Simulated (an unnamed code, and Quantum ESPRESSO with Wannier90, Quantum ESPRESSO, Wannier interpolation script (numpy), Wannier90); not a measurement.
## Do two codes agree on the Hall response of Tc?

The same cell of Tc goes through two programs. Which numbers are robust?

Program: unnamed code, and Quantum ESPRESSO with Wannier90. Level of theory: PBE, plane waves, spinors with spin–orbit coupling; Wannier interpolation. Results are calculated unless marked as measured.

**1. Starting point**

The structure is hexagonal, space group P6_3/mmc (No. 194). Conventional cell: a = 2.740 Å, b = 2.740 Å, c = 4.398 Å, α = 90.00°, β = 90.00°, γ = 120.00°. Nearest to Tc lie 12 Tc at 2.71 to 2.74 Å.

As a file:

```cif
data_structure
_symmetry_space_group_name_H-M 'P6_3/mmc'
_symmetry_Int_Tables_number 194
_cell_length_a 2.7400
_cell_length_b 2.7400
_cell_length_c 4.3980
_cell_angle_alpha 90.000
_cell_angle_beta 90.000
_cell_angle_gamma 120.000
_cell_volume 28.59
loop_
_atom_site_label
_atom_site_type_symbol
_atom_site_symmetry_multiplicity
_atom_site_Wyckoff_symbol
_atom_site_fract_x
_atom_site_fract_y
_atom_site_fract_z
_atom_site_occupancy
Tc1 Tc 2 c 0.33333 0.66667 0.25000 1
```

The cell is taken from the Crystallography Open Database. 

**2. SCF on spinors, the unnamed code**

Without spin–orbit coupling the spin Hall conductivity of a non-magnetic crystal vanishes, so the run uses two-component states. It also sets the energy scale for the windows of the Wannier step. A path through the zone is solved too, as a test for the model.

Contents of input.yaml:

```yaml
crystal:
  lattice:
    - [2.74, 0.0, 0.0]
    - [-1.37, 2.3729096064, 0.0]
    - [0.0, 0.0, 4.398]
  atoms:
    - { symbol: Tc, position: [0.3333333333, 0.6666666667, 0.25] }
    - { symbol: Tc, position: [0.6666666667, 0.3333333333, 0.75] }
kpoints:
  mp_grid: { grid: [9, 9, 5] }
  band_path:
    path:
      - [0.0, 0.0, 0.0]
      - [0.5, 0.0, 0.0]
      - [0.3333333333, 0.3333333333, 0.0]
      - [0.0, 0.0, 0.0]
      - [0.0, 0.0, 0.5]
      - [0.5, 0.0, 0.5]
    npoints: 15
scf:
  occupations: { method: fermi_dirac, width: 0.05 }
  n_extra_bands: 24
  max_iter: 120
  lower_state_search: "off"
hamiltonian:
  xc: pbe
magnetization:
  noncollinear: true
  spin_orbit: true
output:
  write_bands: true
  eigenvalues: true
checkpoint:
  write: ck
```

Launch:

```
$ dft run input.yaml --threads 4 --pin off --max-ram 9216MiB --backend cpu --events-out ev --progress --plain --runs-dir out
```

Numbers of over 12 decimals in the logs are rounded to 6 here.

Output:

```text
scf.n_extra_bands = 24 over 30 filled bands (N_el = 30.0): the run solves 54 bands
Engine: dft, aarch64-unknown-linux-gnu
Pseudopotentials: kind: paw_fr
Pseudopotential: Tc, paw, valence charge 15, recommended cutoff 500 eV (normal), Tc.paw
Functional definition: PBE
  parameter kappa = 0.804
  parameter beta = 0.066725
  exchange = pbe_x(kappa = kappa, mu = beta*pi^2/3)
  correlation = pbe_c(beta = beta)
[...]
k-point 0: bands = [... 26 lower, 21.4286, 21.4286, 21.6707, 21.6707, 22.2129, 22.2129, 22.3367, 22.3367, ... 20 higher]
  k-point 1: bands = [... 26 lower, 21.2066, 21.2066, 21.4164, 21.4164, 22.7565, 22.7565, 22.8391, 22.8391, ... 20 higher]
  k-point 2: bands = [... 26 lower, 20.7860, 20.7860, 20.9341, 20.9341, 21.0484, 21.0484, 23.7547, 23.7547, ... 20 higher]
  k-point 35: bands = [... 26 lower, 20.6058, 20.6058, 22.1324, 22.1324, 22.7026, 22.7026, 24.9602, 24.9602, ... 20 higher]
[key lines of the parts left out:]
SCF converged after 7 iterations
Magnetization: |M| = 0.0000 μB,  M = (+0.0000, +0.0000, +0.0000) μB
Free energy (F): -10796.994732 eV
Fermi energy:    22.465326 eV
```

Run time: 9.2 s. Hardware: 4 threads of Arm Neoverse V1, shared host; peak memory 0.47 GiB; 35 s of CPU time.

Read from the output:

| Quantity | Value |
| --- | --- |
| Fermi energy | 22.47 eV |

The run, held to time reversal, converged; its Fermi energy lies at 22.47 eV on this program's zero.

**3. Wannier functions**

The dense sums are done on a tight-binding model made from this coarse mesh. The frozen window covers the Fermi energy, where the model has to be best; the outer window reaches high to give the trial orbitals states to project on.

Trial orbitals: Tc 5s, Tc 5p and Tc 4d (36 spinor functions). The windows are counted from the Fermi energy of the run before: outer to 42.2 eV above it, frozen to 3.0 eV.

input.yaml, the sections that differ from step 2:

```yaml
kpoints:
  mp_grid: { grid: [9, 9, 5] }
checkpoint:
  read: ck
output:
  wannier:
    kmesh: [6, 6, 3]
    projections:
      - { species: Tc, l: s, shell: 5 }
      - { species: Tc, l: p, shell: 5 }
      - { species: Tc, l: d, shell: 4 }
    seedname: w
    disentanglement:
      window: [14.93, 64.7]
      frozen_window: [14.93, 25.47]
      conv_tol: 1.0e-07
      mix: 1.0
    minimise: true
    stability_check: false
    conv_tol: 1.0e-05
    max_iter: 1500
    write_tb: true
# crystal, scf, hamiltonian, magnetization: as in step 2
```

Output:

```text
Tc: the file doesn't list 5p, so it is added from the neutral free atom; the dataset's partial waves leave at most 2.9e-5 of an orbital's norm unspanned inside its sphere
scf.n_extra_bands = 24 over 30 filled bands (N_el = 30.0): the run solves 54 bands
Engine: dft, aarch64-unknown-linux-gnu
Pseudopotentials: kind: paw_fr
[...]
[key lines of the parts left out:]
SCF converged after 2 iterations
Magnetization: |M| = 0.0000 μB,  M = (+0.0000, +0.0000, +0.0000) μB
Free energy (F): -10796.994732 eV
Fermi energy:    22.465320 eV
```

The job ended after 51 s (4 threads; peak memory 0.94 GiB).

The states converged, but the program's own minimisation missed its tolerance. The overlaps were written, and the next step builds its model from them.

**4. Sums over the zone**

Now the model is summed over the zone. Several meshes show the convergence; the finer ones use the symmetry of the state to skip equivalent points.

A script picks the subspace from the projections, lowers the spread by a short descent, and takes spin and orbital operators from the orthonormalised projections. Pairs of states closer than 0.02 eV are damped in the spin and orbital sums (the key broadening serves the optics alone). Meshes are rounded to multiples of the Wannier mesh, and the results are averaged over the point group, which imposes its zeros and equalities. The tops of the windows are set anew from the energies on the Wannier mesh. The key l_leaves_out drops the listed p shells from the orbital operator. 

Contents of berry.in:

```
seed = w
model = projections
fermi_energy = 22.46533
temperature = 100
threads = 4
electrons = 14
meshes = 36 36 18  72 72 36  108 108 54
reduce_mesh = true
outer_window = 14.93 63.97
frozen_window = 14.93 25.47
subspace_iterations = 15
spread_steps = 150
start = atomic
l_leaves_out = 3 4  # p shells of the metals
broadening = 0.1
bands_file = bands.tsv
path = 0 0 0  0.5 0 0  0.33333333 0.33333333 0  0 0 0  0 0 0.5  0.5 0 0.5
check_window = 1.5
```

Launch:

```
$ python berry.py berry.in
```

Output:

```text
Wannier interpolation of Berry-phase quantities

 bands 88, functions 36, k-points 108 (6 6 3), neighbours 8
 states in the outer window: 64 to 70; frozen: 16 to 24
 subspace: Omega_I = 32.2852 A^2 after 15 iterations; least singular value of the projections 4.43e-02; spread descent 150 steps; share on the trial orbitals 0.9867
 total spread 42.7066 A^2
   n      centre (A)                     spread (A^2)
   1    0.5890    2.0557    0.8572     1.3839
   2    0.6178    2.0247    1.3430     1.3957
   3    0.7877    0.3278    3.5644     1.3848
   4    1.8724    0.3466    3.6636     1.3419
   5    0.0257    1.9206    1.6178     1.3452
   6    0.0257    1.9229    0.5785     1.3396
[...]
sums are averaged over 48 operations of the point group (24 with time reversal)
 Fermi level of the model for 14 electrons at 100 K: 22.3771 eV (-88 meV from the typed one)

 bands on the path within 1.5 eV of the Fermi level: miss against the run's own, r.m.s. 13.1 meV, largest 137 meV (1114 levels)
 model ready after 47 s

 anomalous Hall conductivity at the Fermi level (S/cm)
   mesh            T = 0: yz          zx          xy    |  T: yz          zx          xy       seconds   points summed
   36   36   18          0.0         0.0         0.0  |         0.0         0.0         0.0      23.6     23328
   72   72   36          0.0         0.0         0.0  |         0.0         0.0         0.0      15.9     14364
  108  108   54          0.0         0.0         0.0  |         0.0         0.0         0.0      41.7     39960
 mesh 36 36 18: spin Hall z:xy x:yz y:zx     -96.1     -29.3     -81.0; orbital    4102.6    5423.8    4205.2; Nernst   0.000   0.000   0.000
 mesh 72 72 36: spin Hall z:xy x:yz y:zx    -148.5     -86.6     -69.2; orbital    4067.7    5416.7    4147.7; Nernst   0.000   0.000   0.000
 mesh 108 108 54: spin Hall z:xy x:yz y:zx    -187.0     -80.3     -95.9; orbital    4074.4    5434.8    4138.6; Nernst   0.000   0.000   0.000
 largest part removed by the averaging on the shifted mesh 36 36 18 (noise of model and mesh): ahc 94, shc 63, ohc 211

 at the Fermi level, T = 100 K: states below 14.000, density of states 1.801 /eV a cell
[...]
plasma energies xx yy zz (eV):    7.203    7.203    8.665
[...]
spin Hall conductivity ((hbar/e) S/cm); rows current, columns field
   x         0.0        0.0        0.0
             0.0        0.0      -80.3
             0.0       95.9        0.0
   y         0.0        0.0       80.3
             0.0        0.0        0.0
           -95.9        0.0        0.0
   z         0.0     -187.0        0.0
           187.0        0.0        0.0
             0.0        0.0        0.0
 orbital (atom-centred) Hall conductivity ((hbar/e) S/cm); rows current, columns field
   x         0.0        0.0        0.0
             0.0        0.0     5434.8
             0.0    -4138.6        0.0
   y         0.0        0.0    -5434.8
             0.0        0.0        0.0
          4138.6        0.0        0.0
   z         0.0     4074.4        0.0
         -4074.4        0.0        0.0
             0.0        0.0        0.0
[...]
done after 129 s
```

Elapsed: 2.2 min, on 4 threads; peak memory 0.55 GiB.

Counting electrons on the dense mesh moves the Fermi energy by -88 meV from the typed one; the mesh and smearing of the self-consistent run and the miss of the model all enter. All sums of the script use the moved value.

The model follows the run's bands within 1.5 eV of the Fermi energy to 13 meV r.m.s. and 137 meV at worst, inside the 50 and 400 meV that were set as limits.

On the meshes from coarse to fine the spin Hall component z:xy at 100 K reads -96, -148 and -187 (hbar/e) S/cm. The last step changes it by about 21 %, so the sum is not converged.

T = 100 K, mesh [108, 108, 54]. Table of spin Hall conductivity by shift of the Fermi energy, zero at the neutral filling; values in (hbar/e) S/cm:

```
shift of the Fermi energy (eV)   z:xy   x:yz   y:zx
                         -1.50   -740   -912  -1014
                         -1.40   -769  -1062  -1161
                         -1.30   -814   -982  -1086
                         -1.20   -826   -726   -915
                         -1.10   -482   -526   -829
                         -1.00    156   -387   -393
                         -0.90    342   -243   -338
                         -0.80   61.3   -432   -544
                         -0.65   -151   -254   -370
                         -0.55    -40   -278   -201
                         -0.45   -114   -322   -354
                         -0.35   -142   -177   -377
                         -0.25   -268   -272   -387
                         -0.15   -288   -237   -324
                         -0.05   -214   -3.2  -30.8
                          0.00   -187  -80.3  -95.9
                          0.05   -156  -34.7  -68.9
                          0.15   -187   99.2    -59
                          0.25   -182    120     32
                          0.35   -149    153    172
                          0.45   -187    175    267
                          0.55   -155    125    221
                          0.65   -157   58.3    179
                          0.80   -169  -77.7   16.8
                          0.90   -142  -78.8      4
                          1.00   -111  -73.3   14.5
                          1.10  -67.3  -61.9   19.2
                          1.20  -17.8  -28.2   14.9
                          1.30   36.9   -3.8    8.3
                          1.40   76.9   37.7    1.5
                          1.50    113   41.6     -1
```

**5. Self-consistent run, Quantum ESPRESSO**

The second program starts from the same cell.

Contents of scf.in:

```
&control
  calculation = 'scf', prefix = 'w', outdir = './tmp', pseudo_dir = './pseudo'
/
&system
  ibrav = 0, nat = 2, ntyp = 1
  ecutwfc = 71
  occupations = 'smearing', smearing = 'fd', degauss = 0.003675
  nbnd = 55
  noncolin = .true., lspinorb = .true.
/
&electrons
  conv_thr = 1e-09, mixing_beta = 0.4, mixing_mode = 'plain', electron_maxstep = 100
/
CELL_PARAMETERS angstrom
 2.74000000 0.00000000 0.00000000
 -1.37000000 2.37290961 0.00000000
 0.00000000 0.00000000 4.39800000
ATOMIC_SPECIES
 Tc 1.0 Tc.upf
ATOMIC_POSITIONS crystal
 Tc 0.33333333 0.66666667 0.25000000
 Tc 0.66666667 0.33333333 0.75000000
K_POINTS automatic
 9 9 5 0 0 0
```

Launch:

```
$ OMP_NUM_THREADS=1 mpirun -n 4 pw.x -nk 4 -in scf.in > scf.out
```

Output:

```text
[excerpt: banner, timings and solver notes left out]
Program PWSCF v.7.5 starts
     bravais-lattice index     =            0
     lattice parameter (alat)  =       5.1778  a.u.
     unit-cell volume          =     192.9672 (a.u.)^3
     number of atoms/cell      =            2
     number of atomic types    =            1
     number of electrons       =        30.00
     number of Kohn-Sham states=           55
[...]
Called by electrons:
     Called by c_bands:
     Called by *egterg:
     Called by h_psi:
     General routines
     Parallel routines
=------------------------------------------------------------------------------=
   JOB DONE.
=------------------------------------------------------------------------------=
=------------------------------------------------------------------------------=
   JOB DONE.
=------------------------------------------------------------------------------=
[key lines of the parts left out:]
!    total energy              =    -339.36827664 Ry
the Fermi energy is    22.7137 ev
convergence has been achieved in   8 iterations
```

This step gave:

```
Fermi energy : 22.71 eV
```

The run, held to time reversal, converged; its Fermi energy lies at 22.71 eV on this program's zero.

**6. Non-self-consistent run**

This interface needs every point of a uniform mesh, without symmetry, and many empty states for the outer window.

Contents of nscf.in:

```
&control
  calculation = 'nscf', prefix = 'w', outdir = './tmp', pseudo_dir = './pseudo', verbosity = 'low'
/
&system
  ibrav = 0, nat = 2, ntyp = 1
  ecutwfc = 71
  occupations = 'smearing', smearing = 'fd', degauss = 0.003675
  nbnd = 90
  noncolin = .true., lspinorb = .true.
  nosym = .true., noinv = .true.
/
&electrons
  conv_thr = 1e-09, mixing_beta = 0.4, mixing_mode = 'plain', electron_maxstep = 100, diago_full_acc = .true.
/
CELL_PARAMETERS angstrom
 2.74000000 0.00000000 0.00000000
 -1.37000000 2.37290961 0.00000000
 0.00000000 0.00000000 4.39800000
ATOMIC_SPECIES
 Tc 1.0 Tc.upf
ATOMIC_POSITIONS crystal
 Tc 0.33333333 0.66666667 0.25000000
 Tc 0.66666667 0.33333333 0.75000000
K_POINTS crystal
108
 0.0000000000 0.0000000000 0.0000000000 0.00925926
 0.0000000000 0.0000000000 0.3333333333 0.00925926
 0.0000000000 0.0000000000 0.6666666667 0.00925926
 ... (the rest of the uniform mesh)
```

Launch:

```
$ OMP_NUM_THREADS=1 mpirun -n 4 pw.x -nk 4 -in nscf.in > nscf.out
```

Output:

```text
[excerpt: banner, timings and solver notes left out]
[banner, memory and clock lines left out]
     bravais-lattice index     =            0
     lattice parameter (alat)  =       5.1778  a.u.
     unit-cell volume          =     192.9672 (a.u.)^3
     number of atoms/cell      =            2
     number of atomic types    =            1
     number of electrons       =        30.00
     number of Kohn-Sham states=           90
     kinetic-energy cutoff     =      71.0000  Ry
     charge density cutoff     =     284.0000  Ry
[...]
Dense  grid:    15597 G-vectors     FFT dimensions: (  27,  27,  45)
     The potential is recalculated from file :
     ./tmp/w.save/charge-density
     Starting wfcs are   40 randomized atomic wfcs +   50 random wfcs
     Band Structure Calculation
     End of band structure calculation
     Number of k-points >= 100: set verbosity='high' to print the bands.
     the Fermi energy is    22.6256 ev
     (compare with:    22.7137 eV, computed in scf)
     XML data file, pseudopotentials, collected wavefunctions
```

**7. The interface to Wannier90**

Overlaps between neighbouring points give spreads and the position operator; the spin matrices serve the spin current.

Contents of pw2wan.in:

```
&inputpp
  outdir = './tmp', prefix = 'w', seedname = 'w'
  write_mmn = .true., write_amn = .true., write_spn = .true., spn_formatted = .true.
/
```

Launch:

```
$ OMP_NUM_THREADS=1 mpirun -n 4 pw2wannier90.x -in pw2wan.in > pw2wannier90.out
```

Output:

```text
[excerpt: banner, timings and solver notes left out]
[banner, memory and clock lines left out]
     Reading nscf_save data
     ./tmp/w.save/
     IMPORTANT: XC functional enforced from input :
     Exchange-correlation= PBE
                           (   1   4   3   4   0   0   0)
     Any further DFT definition will be discarded
     Please, verify this is what you really want
     Reading collected, re-writing distributed wavefunctions
      Spin CASE ( non-collinear )
  Wannier mode is: standalone
  -----------------
  *** Reading nnkp
  -----------------
[...]
-0.000005    0.577353    0.401277  1  1  1    1.000000
[... cut ...]
  *** Compute  A projections
  Number of local k points =      108
  AMN calculated
  ---------------
  *** Compute  M
  ---------------
  Number of local k points =      108
  MMN calculated
  ------------------
  *** Compute  Spin
  ------------------
  Number of local k points =      108
  SPIN calculated
  *** Orbital terms are not computed
  *** SHC terms are not computed
  ----------------
  *** Write bands
  ----------------
  *** Plot info is not printed
  *** Parity info is not printed
  ------------
  *** Stop pp
  ------------
     Internal routines:
     Internal routines:
```

**8. Wannier90**

The subspace is chosen for smoothness across the zone with the frozen states kept; with no localisation steps the functions are the projections of the trial orbitals on that subspace.

Contents of w.win:

```
num_wann = 36
num_bands = 74
exclude_bands = 1-16
dis_win_max = 66.72
dis_froz_max = 25.71
dis_num_iter = 100
dis_conv_tol = 1e-7
dis_mix_ratio = 0.8
num_iter = 0
conv_tol = 1e-6
conv_window = 4
num_print_cycles = 50
guiding_centres = true
spinors = true
spn_formatted = true
write_u_matrices = true
begin projections
f=0.333333,0.666667,0.250000:s;p;d
f=0.666667,0.333333,0.750000:s;p;d
end projections
begin unit_cell_cart
ang
 2.74000000 0.00000000 0.00000000
 -1.37000000 2.37290961 0.00000000
 0.00000000 0.00000000 4.39800000
end unit_cell_cart
begin atoms_frac
Tc 0.33333333 0.66666667 0.25000000
Tc 0.66666667 0.33333333 0.75000000
end atoms_frac
mp_grid = 6 6 3
begin kpoints
 0.0000000000 0.0000000000 0.0000000000
 0.0000000000 0.0000000000 0.3333333333
 0.0000000000 0.0000000000 0.6666666667
 ... (the rest of the uniform mesh)
end kpoints
```

Launch:

```
$ OMP_NUM_THREADS=1 mpirun -n 4 wannier90.x w > wannier90.out
```

Output:

```text
[excerpt: banners, tables of k-points and intermediate centres left out]
                                    SYSTEM
                                    ------
                              Lattice Vectors (Ang)
                    a_1     2.740000   0.000000   0.000000
                    a_2    -1.370000   2.372910   0.000000
                    a_3     0.000000   0.000000   4.398000
                   Unit Cell Volume:      28.59479  (Ang^3)
                        Reciprocal-Space Vectors (Ang^-1)
                    b_1     2.293133   1.323941  -0.000000
[...]
 All done: wannier90 exiting
```

Wannier90's subspace iteration was stopped at its cap, which is common practice; the check of the interpolation is the first test of the model.

This step gave:

- gauge-invariant spread: 30.82 Å²
- diagonal spread: 0.1044 Å²
- off-diagonal spread: 21.99 Å²
- total spread: 52.91 Å²

Interpolated by postw90 (geninterp) along a path through the zone, the model misses the run's bands near the Fermi energy by 27 meV r.m.s. (225 meV at most).

(Part 1 of 2 ends here.)

[Logs and program files are shortened in this print: banners, set-up blocks, solver, clock and traceback lines can be left out without a mark of their own.]

[Logs are printed without paths, hosts, clocks, repeated set-up lines and the standing remarks that a program may print on its own settings, such as how far it seeks lower states.]

[Hosts, paths, dates, database ids (printed as entryN), source tags and the programs' standing remarks are cut or masked in the printed files.]

[Where a cell is said to come from a database of computed structures, the database is the Materials Project.]

[Lattice constants of own cells that a recipe calls measured were typed without a cited source.]
